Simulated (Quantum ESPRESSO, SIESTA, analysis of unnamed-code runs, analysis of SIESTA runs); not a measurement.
# V_H in MgH2 (P4_2/mnm): how far do the levels depend on the basis, the mesh and the program? (SIESTA and Quantum ESPRESSO), part 3 of 6

Question: at which Fermi levels does V_H in MgH2 (P4_2/mnm) change its charge, and how much of the answer depends on the basis, the mesh and the program? The model is a cell of 72 host atoms with 1 H taken out.

SIESTA and Quantum ESPRESSO ; SIESTA numerical-orbital DFT, PBEsol, DZP basis, PseudoDojo 0.4.1 potentials converted to PSML; charged supercells in a uniform background, point-charge correction with alignment at far sites.

So far. Step 2 (Band edges): The gap at this level is 3.26 eV. Step 3 (Relaxing each charge state): Against the host's sites the lattice moves most at charge −1 (0.29 Å); the smallest move among the states is 0.04 Å.

## Step 4: Corrections and levels

A charged cell interacts with its images and the background. The point-charge term, screened by the static dielectric constant, takes that out, and the potential far from the defect is aligned with the host's. Chemical potentials: H (H2 molecule) and Mg (hcp), run alike.

By state, in eV; the first energy still holds the atoms taken out or put in:

| charge | moment (μB) | energy over the host, electrons at the valence top | point-charge term | potential shift at far sites | its spread | correction |
| --- | --- | --- | --- | --- | --- | --- |
| −1 | 0 | 19.407 | 0.213 | 0.063 | 0.061 | 0.150 |
| 0 | 1 | 16.838 | 0.000 | - | - | 0.000 |
| +1 | 0 | 14.264 | 0.213 | -0.009 | 0.091 | 0.204 |

Potentials at atomic sites for charge −1, some of the atoms; distances and the model charge refer to the site on which the defect was built:

| atom | distance from that site (Å) | potential less the host's (eV) | point-charge model (eV) |
| --- | --- | --- | --- |
| Mg25 | 1.647 | 0.525 | 0.467 |
| H15 | 2.831 | -0.018 | 0.089 |
| H65 | 3.244 | -0.004 | 0.067 |
| H53 | 3.908 | 0.340 | -0.046 |
| H63 | 4.475 | 0.032 | 0.019 |
| Mg66 | 4.592 | -0.048 | -0.073 |
| H68 | 4.836 | 0.032 | -0.045 |
| H58 | 5.163 | -0.003 | -0.088 |
| Mg36 | 5.362 | -0.025 | -0.096 |
| H45 | 6.342 | 0.119 | -0.058 |
| H39 | 7.049 | 0.144 | -0.110 |

Over the charge states the far sites scatter by a standard deviation of up to 0.09 eV about the model once its mean shift is taken off, which is the uncertainty of the alignment.

Limit set by the element alone; other compounds of these elements are not counted. Chemical potentials from the elements' reference states: H 0.00 eV, Mg -0.60 eV. Formation energy by charge state (H-rich; gap 3.26 eV):

| charge | at valence top (eV) | at conduction bottom (eV) | correction included (eV) |
| --- | --- | --- | --- |
| +1 | -1.00 | 2.25 | 0.20 |
| 0 | 1.37 | 1.37 | 0.00 |
| −1 | 4.09 | 0.83 | 0.15 |

```json
{"Fermi level (eV)": "0.00", "lowest formation energy (eV)": "-1.00"}
{"Fermi level (eV)": "0.30", "lowest formation energy (eV)": "-0.71"}
{"Fermi level (eV)": "0.59", "lowest formation energy (eV)": "-0.41"}
{"Fermi level (eV)": "0.89", "lowest formation energy (eV)": "-0.12"}
{"Fermi level (eV)": "1.18", "lowest formation energy (eV)": "0.18"}
{"Fermi level (eV)": "1.48", "lowest formation energy (eV)": "0.48"}
{"Fermi level (eV)": "1.78", "lowest formation energy (eV)": "0.77"}
{"Fermi level (eV)": "2.07", "lowest formation energy (eV)": "1.07"}
{"Fermi level (eV)": "2.37", "lowest formation energy (eV)": "1.37"}
{"Fermi level (eV)": "2.66", "lowest formation energy (eV)": "1.37"}
{"Fermi level (eV)": "2.96", "lowest formation energy (eV)": "1.13"}
{"Fermi level (eV)": "3.26", "lowest formation energy (eV)": "0.83"}
```

Limit set by the element alone; other compounds of these elements are not counted. Chemical potentials from the elements' reference states: Mg 0.00 eV, H -0.30 eV. Formation energies (Mg-rich), with the Fermi level at the valence top and at the conduction bottom (gap 3.26 eV):

| charge | at valence top (eV) | at conduction bottom (eV) | correction included (eV) |
| --- | --- | --- | --- |
| +1 | -1.30 | 1.95 | 0.20 |
| 0 | 1.07 | 1.07 | 0.00 |
| −1 | 3.79 | 0.53 | 0.15 |

Fermi level (eV), lowest formation energy (eV) and a bar from the least value:
```
     0.00      -1.30 
     0.30      -1.01 ####
     0.59      -0.71 #######
     0.89      -0.42 ###########
     1.18      -0.12 ###############
     1.48       0.18 ###################
     1.78       0.47 ######################
     2.07       0.77 ##########################
     2.37       1.07 ##############################
     2.66       1.07 ##############################
     2.96       0.83 ###########################
     3.26       0.53 #######################
```

So at this level: (+1/0) at 2.37 eV (2.57 without the correction) and (0/−1) at 2.72 eV (2.57 without the correction), in a gap of 3.26 eV.

## Step 5: SIESTA, PBEsol, DZP, mesh 300 Ry, energy shift 0.02 Ry, with orbitals at the vacancy, k = ¼

The orbitals' energy shift goes from 0.005 to 0.02 Ry on the same structures. A larger shift confines the orbitals more: the run is cheaper, and the tails that carry anions and vacancy electrons are cut.

File defect.fdf:

```
SystemName                      Mg24H47
SystemLabel                     defect
NumberOfSpecies                 3
NumberOfAtoms                   72
%block ChemicalSpeciesLabel
  1   12 Mg
  2    1 H
  3   -1 H_ghost
%endblock ChemicalSpeciesLabel
LatticeConstant                 1.0 Ang
%block LatticeVectors
     8.974648000     0.000000000     0.000000000
     0.000000000     8.974648000     0.000000000
     0.000000000     0.000000000     9.254490000
%endblock LatticeVectors
AtomicCoordinatesFormat         Fractional
%block AtomicCoordinatesAndAtomicSpecies
     0.249709069     0.249369112     0.167362545  1
    -0.001197373     0.001057980    -0.000012318  1
     0.346848812     0.346277425     0.000454482  2
[... 6 atom lines left out ...]
     0.403542958     0.098263353     0.499746718  2
[... 15 atom lines left out ...]
     0.000442134     0.500835799     0.331698775  1
[... 21 atom lines left out ...]
     0.748856668     0.251267905     0.831872205  1
[... 13 atom lines left out ...]
     0.846460719     0.849231524     0.333704613  2
[... 5 atom lines left out ...]
     0.847972310     0.847904118     0.666057233  2
[... 2 atom lines left out ...]
     0.600403604     0.905303584     0.834822989  2
     0.402690445     0.597309555     0.500000000  3
%endblock AtomicCoordinatesAndAtomicSpecies
%block kgrid.MonkhorstPack
    1   0   0  0.25
    0   1   0  0.25
    0   0   1  0.25
%endblock kgrid.MonkhorstPack
XC.Functional                   GGA
XC.Authors                      PBEsol
PAO.BasisSize                   DZP
PAO.EnergyShift                 0.02 Ry
Mesh.Cutoff                     300 Ry
NetCharge                       -1.0
OccupationFunction              FD
ElectronicTemperature           0.01 eV
MaxSCFIterations                150
SCF.MustConverge                true
SCF.Mixer.Method                Pulay
SCF.Mixer.Weight                0.2
SCF.Mixer.History               10
SCF.DM.Tolerance                1.0e-4
SCF.H.Tolerance                 1.0e-3 eV
WriteForces                     true
Charge.Mulliken                 end
SaveRho                         true
SaveElectrostaticPotential      true
Charge.Hirshfeld                end
Charge.Voronoi                  end
```

The run is started by

```
OMP_NUM_THREADS=1 siesta defect.fdf > defect.out
```

What it wrote:

```text
Version         : 5.4.2

                           ***********************
                           *  WELCOME TO SIESTA  *
                           ***********************

[...]
reinit: Reading from file defect.fdf

reinit: -----------------------------------------------------------------------
reinit: System Name: Mg24H47
reinit: -----------------------------------------------------------------------
reinit: System Label: defect
reinit: -----------------------------------------------------------------------

initatom: Reading input for the pseudopotentials and atomic orbitals ----------
Species number:   1 Atomic number:   12 Label: Mg
Species number:   2 Atomic number:    1 Label: H
Species number:   3 Atomic number:   -1 Label: H_ghost (floating PAOs)

[... pseudopotential checks and orbital generation ...]

prinput: Basis input

PAO.BasisType split

%block ChemicalSpeciesLabel
    1   12 Mg                      # Species index, atomic number, species label
    2    1 H                       # Species index, atomic number, species label
    3   -1 H_ghost                 # Species index, atomic number, species label
%endblock ChemicalSpeciesLabel

%block PAO.Basis                 # Define Basis set
# WARNING: This information might be incomplete!
Mg                    4                    # Species label, number of l-shells
 n=2   0   1                         # n, l, Nzeta
   2.178
   1.000
 n=3   0   2                         # n, l, Nzeta
   6.471      4.932
   1.000      1.000
 n=2   1   1                         # n, l, Nzeta
   2.393
   1.000
 n=3   1   1                         # n, l, Nzeta
   6.471
   1.000
H                     1                    # Species label, number of l-shells
[...]
(Free)E + p*V (eV/cell)   -39451.6278
Target enthalpy (eV/cell)   -39437.4920
[...]
siesta: Final energy (eV):
siesta:  Band Struct. =  -11313.834964
siesta:       Kinetic =   22799.614659
siesta:       Hartree =   14996.818523
siesta:         Exch. =   -5186.184062
siesta:         Corr. =    -348.281173
siesta:   Exch.-corr. =   -5534.465235
siesta:  Ion-electron =  -56880.157169
siesta:       Ion-ion =  -14819.302754
siesta:         Total =  -39437.491975
siesta:         Fermi =      -2.879241
[...]
siesta: Atomic forces (eV/Ang):
siesta:      1    0.005208    0.005089    0.012064
siesta:      2    0.000286    0.009003    0.000844
siesta:      3    0.015244    0.011035   -0.008251
[...]
siesta:     71    0.005847   -0.019100   -0.002256
siesta:     72   -0.053978    0.053206    0.001269
siesta: ----------------------------------------
siesta:    Tot    0.108279   -0.054889    0.043735
[...]
siesta: Stress tensor (static) (eV/Ang**3):
siesta:     0.021985   -0.000452   -0.000257
siesta:    -0.000452    0.021986   -0.000246
siesta:    -0.000257   -0.000246    0.012922
[...]
siesta: Cell volume =        745.396481 Ang**3
[...]
siesta: Pressure (static):
siesta:                Solid            Molecule  Units
siesta:          -0.00020655         -0.00020588  Ry/Bohr**3
siesta:          -0.01896417         -0.01890316  eV/Ang**3
siesta:         -30.38395531        -30.28620595  kBar
[...]
mulliken: Qtot =      288.000

Mulliken Atomic Populations:
Atom #   charge [q] valence [e]  Species
     1     0.810341    9.189659  Mg
     2     0.799118    9.200882  Mg
     3    -0.418502    1.418502  H
     4    -0.416676    1.416676  H
     5    -0.418111    1.418111  H
[...]
7     0.820323    9.179677  Mg
[...]
66     0.808556    9.191444  Mg
    67     0.623013    9.376987  Mg
[...]
70    -0.407870    1.407870  H
    71    -0.416015    1.416015  H
    72     0.707708    0.292292  H_ghost
 Total    -0.000000

[...]
Job completed
```

On the kept structures the largest force at this level is 0.13 eV/Å, so they are close to rest here too.

The kept cell is not at rest at this level: the host stands at -3 GPa, against 0.0 GPa at the first level, which bears on gap and formation energies.

By state, in eV; the first energy still holds the atoms taken out or put in:

| charge | moment (μB) | energy over the host, electrons at the valence top | point-charge term | potential shift at far sites | its spread | correction |
| --- | --- | --- | --- | --- | --- | --- |
| −1 | 0 | 19.436 | 0.213 | 0.054 | 0.062 | 0.159 |
| 0 | 1 | 16.858 | 0.000 | - | - | 0.000 |
| +1 | 0 | 14.233 | 0.213 | -0.011 | 0.091 | 0.202 |

Against the first level the gap goes from 3.26 to 3.32 eV, and the level that moves most, (+1/0), from 2.37 to 2.42 eV.

## Step 6: SIESTA, PBEsol, DZP, mesh 300 Ry, energy shift 0.01 Ry, with orbitals at the vacancy, k = ¼

The orbitals' energy shift goes from 0.005 to 0.01 Ry on the same structures. A larger shift confines the orbitals more: the run is cheaper, and the tails that carry anions and vacancy electrons are cut.

defect.fdf: that of step 5 with these lines changed.

```diff
@@ -42,3 +42,3 @@
 PAO.BasisSize                   DZP
-PAO.EnergyShift                 0.02 Ry
+PAO.EnergyShift                 0.01 Ry
 Mesh.Cutoff                     300 Ry
```

What it wrote:

```text
Version         : 5.4.2

                           ***********************
                           *  WELCOME TO SIESTA  *
                           ***********************

[...]
reinit: Reading from file defect.fdf

reinit: -----------------------------------------------------------------------
reinit: System Name: Mg24H47
reinit: -----------------------------------------------------------------------
reinit: System Label: defect
reinit: -----------------------------------------------------------------------

initatom: Reading input for the pseudopotentials and atomic orbitals ----------
Species number:   1 Atomic number:   12 Label: Mg
Species number:   2 Atomic number:    1 Label: H
Species number:   3 Atomic number:   -1 Label: H_ghost (floating PAOs)

[... pseudopotential checks and orbital generation ...]

prinput: Basis input

PAO.BasisType split

%block ChemicalSpeciesLabel
    1   12 Mg                      # Species index, atomic number, species label
    2    1 H                       # Species index, atomic number, species label
    3   -1 H_ghost                 # Species index, atomic number, species label
%endblock ChemicalSpeciesLabel

%block PAO.Basis                 # Define Basis set
# WARNING: This information might be incomplete!
Mg                    4                    # Species label, number of l-shells
 n=2   0   1                         # n, l, Nzeta
   2.336
   1.000
 n=3   0   2                         # n, l, Nzeta
   7.124      5.254
   1.000      1.000
 n=2   1   1                         # n, l, Nzeta
   2.599
   1.000
 n=3   1   1                         # n, l, Nzeta
   7.124
   1.000
H                     1                    # Species label, number of l-shells
[...]
2   -0.006221    0.012011    0.001635
     3    0.002701   -0.002048   -0.007126
[...]
71   -0.005249   -0.006037   -0.002870
    72    0.008205   -0.008866    0.000716
   Tot    0.087162   -0.043061    0.036990
   Max    0.034699
   Res    0.009844    sqrt( Sum f_i^2 / 3N )
   Max    0.034699    constrained
[...]
Stress tensor Voigt[x,y,z,yz,xz,xy] (kbar):       12.36       12.40        3.74       -0.66       -0.68       -0.83
(Free)E + p*V (eV/cell)   -39458.2625
Target enthalpy (eV/cell)   -39453.8429
[...]
siesta: Final energy (eV):
siesta:  Band Struct. =  -11523.199451
siesta:       Kinetic =   22730.831991
siesta:       Hartree =   14954.277676
siesta:         Exch. =   -5177.799892
siesta:         Corr. =    -348.428780
siesta:   Exch.-corr. =   -5526.228672
siesta:  Ion-electron =  -56946.347440
siesta:       Ion-ion =  -14666.376450
siesta:         Total =  -39453.842894
siesta:         Fermi =      -2.885409
[...]
siesta: Stress tensor (static) (eV/Ang**3):
siesta:     0.007718   -0.000517   -0.000423
siesta:    -0.000517    0.007737   -0.000412
siesta:    -0.000423   -0.000412    0.002333
[...]
siesta: Cell volume =        745.396481 Ang**3
[...]
siesta: Pressure (static):
siesta:                Solid            Molecule  Units
siesta:          -0.00006458         -0.00006821  Ry/Bohr**3
siesta:          -0.00592922         -0.00626231  eV/Ang**3
siesta:          -9.49965356        -10.03332734  kBar
[...]
mulliken: Qtot =      288.000

Mulliken Atomic Populations:
Atom #   charge [q] valence [e]  Species
     1     0.799237    9.200763  Mg
     2     0.768848    9.231152  Mg
     3    -0.402663    1.402663  H
     4    -0.408677    1.408677  H
     5    -0.400263    1.400263  H
[...]
7     0.810367    9.189633  Mg
[...]
66     0.798540    9.201460  Mg
    67     0.557366    9.442634  Mg
[...]
70    -0.396756    1.396756  H
    71    -0.408891    1.408891  H
    72     0.782291    0.217709  H_ghost
 Total    -0.000000

[...]
Job completed
```

On the kept structures the largest force at this level is 0.05 eV/Å, so they are close to rest here too.

By state, in eV; the first energy still holds the atoms taken out or put in:

| charge | moment (μB) | energy over the host, electrons at the valence top | point-charge term | potential shift at far sites | its spread | correction |
| --- | --- | --- | --- | --- | --- | --- |
| −1 | 0 | 19.423 | 0.213 | 0.059 | 0.061 | 0.154 |
| 0 | 1 | 16.846 | 0.000 | - | - | 0.000 |
| +1 | 0 | 14.267 | 0.213 | -0.009 | 0.091 | 0.204 |

Against the first level the gap goes from 3.26 to 3.27 eV, and the level that moves most, (0/−1), from 2.72 to 2.73 eV.

## Step 7: SIESTA, PBEsol, DZP, mesh 300 Ry, energy shift 0.002 Ry, with orbitals at the vacancy, k = ¼

The orbitals' energy shift goes from 0.005 to 0.002 Ry on the same structures. A smaller shift lets the orbitals reach further, at a higher cost; if the levels stay, the first range was enough.

defect.fdf: that of step 6 with these lines changed.

```diff
@@ -42,3 +42,3 @@
 PAO.BasisSize                   DZP
-PAO.EnergyShift                 0.01 Ry
+PAO.EnergyShift                 0.002 Ry
 Mesh.Cutoff                     300 Ry
```

What it wrote:

```text
Version         : 5.4.2

                           ***********************
                           *  WELCOME TO SIESTA  *
                           ***********************

[...]
reinit: Reading from file defect.fdf

reinit: -----------------------------------------------------------------------
reinit: System Name: Mg24H47
reinit: -----------------------------------------------------------------------
reinit: System Label: defect
reinit: -----------------------------------------------------------------------

initatom: Reading input for the pseudopotentials and atomic orbitals ----------
Species number:   1 Atomic number:   12 Label: Mg
Species number:   2 Atomic number:    1 Label: H
Species number:   3 Atomic number:   -1 Label: H_ghost (floating PAOs)

[... pseudopotential checks and orbital generation ...]

prinput: Basis input

PAO.BasisType split

%block ChemicalSpeciesLabel
    1   12 Mg                      # Species index, atomic number, species label
    2    1 H                       # Species index, atomic number, species label
    3   -1 H_ghost                 # Species index, atomic number, species label
%endblock ChemicalSpeciesLabel

%block PAO.Basis                 # Define Basis set
# WARNING: This information might be incomplete!
Mg                    4                    # Species label, number of l-shells
 n=2   0   1                         # n, l, Nzeta
   2.694
   1.000
 n=3   0   2                         # n, l, Nzeta
   8.582      5.778
   1.000      1.000
 n=2   1   1                         # n, l, Nzeta
   3.057
   1.000
 n=3   1   1                         # n, l, Nzeta
   8.582
   1.000
H                     1                    # Species label, number of l-shells
[...]
2   -0.018686    0.023196    0.002052
     3   -0.004072   -0.007575   -0.005706
[...]
71   -0.016508    0.007506   -0.001285
    72   -0.003036    0.003478    0.000328
   Tot    0.066791   -0.034095    0.027699
   Max    0.038859
   Res    0.013268    sqrt( Sum f_i^2 / 3N )
   Max    0.038859    constrained
[...]
Stress tensor Voigt[x,y,z,yz,xz,xy] (kbar):        5.08        5.10        5.81       -0.38       -0.40       -0.23
(Free)E + p*V (eV/cell)   -39467.0330
Target enthalpy (eV/cell)   -39464.5520
[...]
siesta: Final energy (eV):
siesta:  Band Struct. =  -11776.997727
siesta:       Kinetic =   22718.498726
siesta:       Hartree =   14936.342405
siesta:         Exch. =   -5177.745118
siesta:         Corr. =    -348.568887
siesta:   Exch.-corr. =   -5526.314005
siesta:  Ion-electron =  -57151.891573
siesta:       Ion-ion =  -14441.187525
siesta:         Total =  -39464.551971
siesta:         Fermi =      -4.091505
[...]
siesta: Stress tensor (static) (eV/Ang**3):
siesta:     0.003174   -0.000141   -0.000248
siesta:    -0.000141    0.003185   -0.000239
siesta:    -0.000248   -0.000239    0.003627
[...]
siesta: Cell volume =        745.396481 Ang**3
[...]
siesta: Pressure (static):
siesta:                Solid            Molecule  Units
siesta:          -0.00003625         -0.00004141  Ry/Bohr**3
siesta:          -0.00332849         -0.00380242  eV/Ang**3
siesta:          -5.33282246         -6.09214351  kBar
[...]
mulliken: Qtot =      288.000

Mulliken Atomic Populations:
Atom #   charge [q] valence [e]  Species
     1     0.895523    9.104477  Mg
     2     0.867036    9.132964  Mg
     3    -0.463226    1.463226  H
     4    -0.447704    1.447704  H
     5    -0.460266    1.460266  H
[...]
7     0.901019    9.098981  Mg
[...]
66     0.895720    9.104280  Mg
    67     0.608802    9.391198  Mg
[...]
70    -0.456379    1.456379  H
    71    -0.441988    1.441988  H
    72     0.816514    0.183486  H_ghost
 Total     0.000000

[...]
Job completed
```

On the kept structures the largest force at this level is 0.08 eV/Å, so they are close to rest here too.

By state, in eV; the first energy still holds the atoms taken out or put in:

| charge | moment (μB) | energy over the host, electrons at the valence top | point-charge term | potential shift at far sites | its spread | correction |
| --- | --- | --- | --- | --- | --- | --- |
| −1 | 0 | 19.369 | 0.213 | 0.066 | 0.061 | 0.147 |
| 0 | 1 | 16.848 | 0.000 | - | - | 0.000 |
| +1 | 0 | 14.240 | 0.213 | -0.008 | 0.091 | 0.205 |

Against the first level the gap goes from 3.26 to 3.23 eV, and the level that moves most, (0/−1), from 2.72 to 2.67 eV.

(Part 3 of 6 ends here.)

[Logs are printed without paths, hosts, clocks, repeated set-up lines and the standing remarks that a program may print on its own settings, such as how far it seeks lower states.]

[Hosts, paths, dates, database ids (printed as entryN), source tags and the programs' standing remarks are cut or masked in the printed files.]

[For some hosts the program warned that the k-mesh of the response run may be too coarse for force constants and the static dielectric constant; such warnings are not shown here.]

[Charge tables in the logs are Mulliken or Hirshfeld populations, whose sizes and signs can differ; where basis functions stand at a vacancy, SIESTA counts their charge against the missing atom's valence.]

[In relaxation paths of CP2K, step 0 can be the structure after the first move, since the trajectory file begins there, and the last row can be the final structure solved once more.]

[This study's Quantum ESPRESSO runs used version 7.5.]
